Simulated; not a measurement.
# EuMgAg: which magnetic order is lowest, part 2 of 3

Does EuMgAg prefer parallel or opposed moments?

Plane-wave spin-polarised DFT; first run at PBEsol with U = 6 eV on Eu f; each input names its own settings.

So far, largest site moment (μB): step 2 (order 1, typed as ferro ++++) 6.96.

## (3) Start 2: antiferro +−−+

Level of this step: PBEsol with U = 6 eV on Eu f; plane-wave spin-polarised DFT, collinear, default PAW files, self-consistent single point.

Now an order with opposed moments, at the same cutoff and smearing.

Input file input.yaml:

```yaml
crystal:
  lattice:
    - [7.65597079, 0.0, 0.0]
    - [0.0, 4.64988515, 0.0]
    - [0.0, 0.0, 8.80720432]
  atoms:
    - { symbol: Eu, position: [0.53372991, 0.25, 0.82271865], spin: 7.0 }
    - { symbol: Eu, position: [0.46627009, 0.75, 0.17728135], spin: -7.0 }
    - { symbol: Eu, position: [0.96627009, 0.75, 0.32271865], spin: -7.0 }
    - { symbol: Eu, position: [0.03372991, 0.25, 0.67728135], spin: 7.0 }
    - { symbol: Mg, position: [0.63658678, 0.25, 0.44022192] }
    - { symbol: Mg, position: [0.36341322, 0.75, 0.55977808] }
    - { symbol: Mg, position: [0.86341322, 0.75, 0.94022192] }
    - { symbol: Mg, position: [0.13658678, 0.25, 0.05977808] }
    - { symbol: Ag, position: [0.77120686, 0.25, 0.1242998] }
    - { symbol: Ag, position: [0.22879314, 0.75, 0.8757002] }
    - { symbol: Ag, position: [0.72879314, 0.75, 0.6242998] }
    - { symbol: Ag, position: [0.27120686, 0.25, 0.3757002] }
magnetization:
  spin_polarized: true
kpoints:
  mp_grid: { grid: [6, 8, 4] }
hamiltonian:
  xc: pbesol
  hubbard:
    sites: [{ species: Eu, l: f, u_eff: 6.0 }]
    projectors: ortho-atomic
scf:
  occupations: { method: fermi_dirac, width: 0.15 }
checkpoint:
  write: ground.run
  compress: false
  write_wavefunctions: false
  write_every: 100000
output:
  write_density: true
  write_potential: true
  elf: true
  volumetric_format: npy
```

On the command line:

```bash
$ dft run input.yaml --threads 4 --pin off --max-ram 16384MiB --backend cpu --events-out ev --progress --plain --runs-dir out
```

Numbers of over 12 decimals in the logs are rounded to 6 here.

What it wrote:

```text
[...]
Crystal: 12 atoms, lattice volume = 313.531 Å³
Basis set: ecut = 420 eV, 6123 PW (Γ)
Bands: 131, of which v1, the nominal top of the filled ones, is band 92 counted from 1 (91 counted from 0)
Symmetry: 4 space group operations
[...]
k-points: 60 of 192 (time reversal used)
[...]
Starting magnetic order: antiferromagnet; an inversion exchanges its spin sublattices: spin-degenerate at every k-point
[...]
SCF iter   1: F=—  HF=-72402.057980 eV  |F-HF|=—  |Δ(HF+E_count)|=         —  Δρ=7.72e-2 (↑7.72e-2 ↓7.72e-2)  dr2=9.09e1  dr2_m=2.63e0  M=-0.000 μB ∫|m|=28.928 μB  β_m=0.30  ethr=3.10e-3  ⟨swp⟩=6.0  Hψ=54462  notcnv=0  defer=2
[...]
SCF iter   7: F=-72397.142566 eV  HF=-72397.142566 eV  |F-HF|=2.58e-8  |Δ(HF+E_count)|=   4.76e-9  Δρ=2.05e-6 (↑2.05e-6 ↓1.69e-6)  dr2=4.05e-8  dr2_m=2.02e-9  M=-0.000 μB ∫|m|=28.915 μB  ethr=5.43e-11  ⟨swp⟩=6.9  Hψ=66429  notcnv=0
SCF 1 converged in 7 iterations: F = -72397.142566 eV  dr2 = 4.05e-8
[...]
SCF converged after 20 iterations (13 of them in the search for the orbital order of the open f shells)
Magnetization: -0.0001 μB (92.0000 up, 92.0000 down)
Absolute magnetization: 28.9236 μB (∫|ρ↑−ρ↓|, with the PAW one-centre terms)
[...]
Per-site moments (μB) at R_I (Å): [(6.946320, 1.327734), (-6.946325, 1.327734), (-6.946325, 1.327734), (6.946320, 1.327734), (0.000100064, 1.177470), (-0.000102492, 1.177470), (-0.000102492, 1.177470), (0.000100064, 1.177470), (-0.00325992, 1.177470), (0.00325946, 1.177470), (0.00325946, 1.177470), (-0.00325992, 1.177470)]
Free energy (F): -72397.142566 eV
[...]
Internal energy: -72396.596756 eV  (E = F + TS)
E sigma→0 (E₀):  -72396.869661 eV
Entropy (-TS):   -0.545810 eV (-45.484 meV/atom)
Fermi energy:    10.219682 eV
[...]
--- Band table (eV; the first three rows and the last of 120) ---
  k-point 0 ↑: bands = [... 88 lower, 9.2067, 9.5496, 9.7234, 10.7823, 10.9253, 11.0109, 11.2820, 11.3229, ... 35 higher]
  k-point 1 ↑: bands = [... 88 lower, 8.8451, 9.5551, 9.8855, 10.8611, 11.0378, 11.1100, 11.2598, 11.3121, ... 35 higher]
  k-point 2 ↑: bands = [... 88 lower, 9.2559, 9.2958, 10.3541, 10.3934, 10.9698, 11.2599, 11.2704, 11.3464, ... 35 higher]
  k-point 59 ↓: bands = [... 88 lower, 8.2998, 8.2998, 10.1307, 10.1307, 10.3094, 10.3094, 11.1180, 11.1180, ... 35 higher]
Occupation matrices written to <dir>
```

Run time: 11 min. Hardware: 4 threads of Arm Neoverse V1, shared host; peak memory 4.2 GiB.

Site moment by atom:

| atom | site moment (μB) |
| --- | --- |
| Eu1 | 6.95 |
| Eu2 | -6.95 |
| Eu3 | -6.95 |
| Eu4 | 6.95 |
| Mg5 | 0.00 |
| Mg6 | 0.00 |
| Mg7 | 0.00 |
| Mg8 | 0.00 |
| Ag9 | 0.00 |
| Ag10 | 0.00 |
| Ag11 | 0.00 |
| Ag12 | 0.00 |

The run ends antiferromagnetic, with moments up to 6.95 μB, 2.23 meV an atom above the first run in free energy.

Spin density in the ac plane at fractional y = 0.250, with atoms of Eu and Mg and Ag within 0.2 Å of it.

Ten even steps from '_' (0 e/Å³) to '@' (14 e/Å³), each cell a mean:
```
__________________________________________
__________________________________________
____________________..::..________________
____________________==@@==________________
____________________==@@==________________
____________________..::..________________
====..__________________________________..
@@@@::__________________________________::
====..__________________________________..
__________________________________________
__________________________________________
__________________________________________
__________________________________________
__________________________________________
__________________________________________
__________________________________________
__________________________________________
__________________________________________
__________________________________________
__________________________________________
__________________________________________
__________________________________________
__________________________________________
__________________________________________
```
Columns run along a (7.7 Å), rows up along c (8.8 Å). Atoms in or near the plane, at fractional coordinates: Eu at (0.53, 0.82), Eu at (0.03, 0.68), Mg at (0.64, 0.44), Mg at (0.14, 0.06), Ag at (0.77, 0.12), Ag at (0.27, 0.38).

Valence density in the ac plane at fractional y = 0.250, with atoms of Eu and Mg and Ag within 0.2 Å of it. It is the smooth field of the valence electrons, not physical close to the nuclei.

Values in e/Å³, 13 rows by 16 columns, each cell a mean:
```
 0  0  0  0  0  0  0  0  1  0  0  0  0  0  0  0
 0  0  0  0  0  0  0  3  7  5  1  0  0  0  0  0
 1  1  0  0  0  0  1  4 10  7  2  0  0  0  0  0
 8  6  1  0  0  0  0  1  2  1  0  0  0  0  0  3
 9  6  1  0  0  0  0  0  0  0  0  0  0  0  1  3
 1  1  0  0  0  0  0  0  0  0  0  0  0  0  0  1
 0  0  0  1  1  1  0  0  0  3  9  2  0  0  0  0
 0  0  1  6 13  7  1  0  0  6 16  3  0  0  0  0
 0  0  1  6 12  6  1  0  0  0  0  0  0  0  0  0
 0  0  0  1  1  1  0  0  0  0  0  0  0  0  0  0
 0  0  0  0  0  0  0  0  0  0  1  4  8  4  1  0
 0  4 11  2  0  0  0  0  0  0  1  7 16  8  1  0
 0  5 14  3  0  0  0  0  0  0  0  1  2  1  0  0
```
Columns run along a (7.7 Å), rows up along c (8.8 Å). Atoms in or near the plane, at fractional coordinates: Eu at (0.53, 0.82), Eu at (0.03, 0.68), Mg at (0.64, 0.44), Mg at (0.14, 0.06), Ag at (0.77, 0.12), Ag at (0.27, 0.38).

ELF in the ac plane at fractional y = 0.250, with atoms of Eu and Mg and Ag within 0.2 Å of it. It is the smooth field of the valence electrons, not physical close to the nuclei.

Ten even steps from '_' (0.06) to '@' (0.82), each cell a mean:
```
::________::++::____......__..::::::--====
--::..::--++==..__--####**--__..::--------
....::--====::__::##@@%%@@##::__..::::::..
______..::::..__==@@**..**@@==____....____
====::____..____==@@**..**@@==__________--
@@@@##--________--%%@@%%@@##::________==%%
****@@**..________==####**--________..##@@
__..%%##::__________......____....__::##%%
****@@**..__..::..________..----::__..**@@
@@%%##--__..::------::::::::==++==..__--##
====::__..::----====--..______::==--____::
______..::::::::--==--__..--::__::==::____
....::::--====--::--::__==--==....====::..
::::::--++####++----::..==::==::__====--::
::--::--**@@@@**----::__::==--__::++==--::
::--::--**%%%%**--::--..______..==++==::::
----::::==++++==::::--==----======----::::
--====--::::::::::::--==++==--::::::::::::
====++====----::::::::------::--==--::::--
--::....::==++==--::::----::==**##**==::--
..__::::__..==++--::::--::::++%%@@%%++::--
__::====--__--++--::::--::::++##@@##==::--
__----::==__::++--::..::::::--++**++--::--
__..====::__--==::______....::::--::::--==
```
Columns run along a (7.7 Å), rows up along c (8.8 Å). Atoms in or near the plane, at fractional coordinates: Eu at (0.53, 0.82), Eu at (0.03, 0.68), Mg at (0.64, 0.44), Mg at (0.14, 0.06), Ag at (0.77, 0.12), Ag at (0.27, 0.38).

## (4) Run 3 (antiferro ++−−)

The density is converged from the given moments; the state reached depends on that start.

input.yaml, the sections that differ from step 3:

```yaml
crystal:
  lattice:
    - [7.65597079, 0.0, 0.0]
    - [0.0, 4.64988515, 0.0]
    - [0.0, 0.0, 8.80720432]
  atoms:
    - { symbol: Eu, position: [0.53372991, 0.25, 0.82271865], spin: 7.0 }
    - { symbol: Eu, position: [0.46627009, 0.75, 0.17728135], spin: 7.0 }
    - { symbol: Eu, position: [0.96627009, 0.75, 0.32271865], spin: -7.0 }
    - { symbol: Eu, position: [0.03372991, 0.25, 0.67728135], spin: -7.0 }
    - { symbol: Mg, position: [0.63658678, 0.25, 0.44022192] }
    - { symbol: Mg, position: [0.36341322, 0.75, 0.55977808] }
    - { symbol: Mg, position: [0.86341322, 0.75, 0.94022192] }
    - { symbol: Mg, position: [0.13658678, 0.25, 0.05977808] }
    - { symbol: Ag, position: [0.77120686, 0.25, 0.1242998] }
    - { symbol: Ag, position: [0.22879314, 0.75, 0.8757002] }
    - { symbol: Ag, position: [0.72879314, 0.75, 0.6242998] }
    - { symbol: Ag, position: [0.27120686, 0.25, 0.3757002] }
# magnetization, kpoints, hamiltonian, scf, checkpoint: as in step 3
# output: removed
```

What it wrote:

```text
[...]
Crystal: 12 atoms, lattice volume = 313.531 Å³
Basis set: ecut = 420 eV, 6123 PW (Γ)
Bands: 131, of which v1, the nominal top of the filled ones, is band 92 counted from 1 (91 counted from 0)
Symmetry: 4 space group operations
[...]
k-points: 70 of 192
[...]
k-point 1 ↑: bands = [... 88 lower, 8.8656, 9.5544, 9.8848, 10.8934, 11.0011, 11.1817, 11.2604, 11.3232, ... 35 higher]
  k-point 2 ↑: bands = [... 88 lower, 9.2119, 9.3383, 10.2638, 10.4888, 11.0806, 11.1313, 11.3377, 11.4668, ... 35 higher]
  k-point 69 ↓: bands = [... 88 lower, 8.2886, 8.2886, 10.1629, 10.1629, 10.2755, 10.2755, 11.0430, 11.0430, ... 35 higher]
Occupation matrices written to <dir>
[key lines of the parts left out:]
SCF converged after 17 iterations (10 of them in the search for the orbital order of the open f shells)
Magnetization: 0.0000 μB (92.0000 up, 92.0000 down)
Free energy (F): -72397.159545 eV
Fermi energy:    10.218457 eV
```

The job ended after 7.5 min (4 threads; peak memory 4.2 GiB; 30 min of CPU time).

Site moment by atom:

| atom | site moment (μB) |
| --- | --- |
| Eu1 | 6.95 |
| Eu2 | 6.95 |
| Eu3 | -6.95 |
| Eu4 | -6.95 |
| Mg5 | 0.00 |
| Mg6 | 0.00 |
| Mg7 | 0.00 |
| Mg8 | 0.00 |
| Ag9 | 0.00 |
| Ag10 | 0.00 |
| Ag11 | 0.00 |
| Ag12 | 0.00 |

The run ends antiferromagnetic, with moments up to 6.95 μB, 0.813 meV an atom above the first run in free energy.

## (5) Start 4: antiferro q=(1/2,0,0) +−+−+−−+

Wavevectors q are in fractions of the reciprocal vectors of the first cell as typed.

The cell is doubled to 24 atoms to hold this order.

Input file input.yaml:

```yaml
crystal:
  lattice:
    - [15.31194158, 0.0, 0.0]
    - [0.0, 4.64988515, 0.0]
    - [0.0, 0.0, 8.80720432]
  atoms:
    - { symbol: Eu, position: [0.266864955, 0.25, 0.82271865], spin: 7.0 }
    - { symbol: Eu, position: [0.766864955, 0.25, 0.82271865], spin: -7.0 }
    - { symbol: Eu, position: [0.233135045, 0.75, 0.17728135], spin: 7.0 }
    - { symbol: Eu, position: [0.733135045, 0.75, 0.17728135], spin: -7.0 }
    - { symbol: Eu, position: [0.483135045, 0.75, 0.32271865], spin: 7.0 }
    - { symbol: Eu, position: [0.983135045, 0.75, 0.32271865], spin: -7.0 }
    - { symbol: Eu, position: [0.016864955, 0.25, 0.67728135], spin: -7.0 }
    - { symbol: Eu, position: [0.516864955, 0.25, 0.67728135], spin: 7.0 }
    - { symbol: Mg, position: [0.31829339, 0.25, 0.44022192] }
    - { symbol: Mg, position: [0.81829339, 0.25, 0.44022192] }
    - { symbol: Mg, position: [0.18170661, 0.75, 0.55977808] }
    - { symbol: Mg, position: [0.68170661, 0.75, 0.55977808] }
    - { symbol: Mg, position: [0.43170661, 0.75, 0.94022192] }
    - { symbol: Mg, position: [0.93170661, 0.75, 0.94022192] }
    - { symbol: Mg, position: [0.06829339, 0.25, 0.05977808] }
    - { symbol: Mg, position: [0.56829339, 0.25, 0.05977808] }
    - { symbol: Ag, position: [0.38560343, 0.25, 0.1242998] }
    - { symbol: Ag, position: [0.88560343, 0.25, 0.1242998] }
    - { symbol: Ag, position: [0.11439657, 0.75, 0.8757002] }
    - { symbol: Ag, position: [0.61439657, 0.75, 0.8757002] }
    - { symbol: Ag, position: [0.36439657, 0.75, 0.6242998] }
    - { symbol: Ag, position: [0.86439657, 0.75, 0.6242998] }
    - { symbol: Ag, position: [0.13560343, 0.25, 0.3757002] }
    - { symbol: Ag, position: [0.63560343, 0.25, 0.3757002] }
magnetization:
  spin_polarized: true
kpoints:
  mp_grid: { grid: [3, 8, 4] }
hamiltonian:
  xc: pbesol
  hubbard:
    sites: [{ species: Eu, l: f, u_eff: 6.0 }]
    projectors: ortho-atomic
scf:
  occupations: { method: fermi_dirac, width: 0.15 }
checkpoint:
  write: ground.run
  compress: false
  write_wavefunctions: false
  write_every: 100000
```

What it wrote:

```text
band count auto-derived: 260 (N_el = 368.0; filled up to band 184; 255 by the electrons, moments and atoms)
Engine: dft, aarch64-unknown-linux-gnu
Pseudopotentials: kind: paw
Pseudopotential: Eu, paw, valence charge 17, recommended cutoff 420 eV (normal), Eu.paw
Pseudopotential: Mg, paw, valence charge 10, recommended cutoff 420 eV (normal), Mg.paw
Pseudopotential: Ag, paw, valence charge 19, recommended cutoff 420 eV (normal), Ag.paw
Functional definition: PBEsol
  exchange = pbesol_x
  correlation = pbesol_c
[...]
SCF iter   6: F=—  HF=-144794.249506 eV  |F-HF|=—  |Δ(HF+E_count)|=   3.01e-2  Δρ=1.93e-3 (↑1.89e-3 ↓1.93e-3)  dr2=3.37e-2  dr2_m=8.75e-3  M=0.000 μB ∫|m|=58.222 μB  β_m=0.88  ethr=6.81e-5  ⟨swp⟩=6.4  Hψ=30959  notcnv=0  defer=12
SCF iter   7: F=—  HF=-144794.305427 eV  |F-HF|=—  |Δ(HF+E_count)|=   5.59e-2  Δρ=1.50e-3 (↑1.49e-3 ↓1.50e-3)  dr2=2.46e-2  dr2_m=5.67e-3  M=-0.000 μB ∫|m|=58.186 μB  β_m=0.94  ethr=9.16e-6  ⟨swp⟩=2.2  Hψ=27239  notcnv=0
SCF iter   8: F=—  HF=-144794.314826 eV  |F-HF|=—  |Δ(HF+E_count)|=   9.40e-3  Δρ=4.11e-4 (↑3.52e-4 ↓4.11e-4)  dr2=2.06e-3  dr2_m=3.60e-4  M=0.000 μB ∫|m|=58.204 μB  β_m=0.96  ethr=6.69e-6  ⟨swp⟩=3.3  Hψ=27927  notcnv=0
```

Run time: 12 min. Hardware: 4 threads; peak memory 9.1 GiB.

Residual by cycle:

cycle, log10 residual and a bar from the least value:
```
        1        2.3 ##############################
        2        1.4 #########################
        3        0.6 ####################
        4        0.2 ##################
        5       -0.6 #############
        6       -1.5 #######
        7       -1.6 #######
        8       -2.7
```

The run was cut off at its time limit.

After 8 cycles the residual stands at 0.0021.

[end of part 2 of 3]

[Logs and program files are shortened in this print: banners, set-up blocks, solver, clock and traceback lines can be left out without a mark of their own.]

[Logs are printed without paths, hosts, clocks, repeated set-up lines and the standing remarks that a program may print on its own settings, such as how far it seeks lower states.]

[Hosts, paths, dates, database ids (printed as entryN), source tags and the programs' standing remarks are cut or masked in the printed files.]

[Where a cell is said to come from a database of computed structures, the database is the Materials Project.]
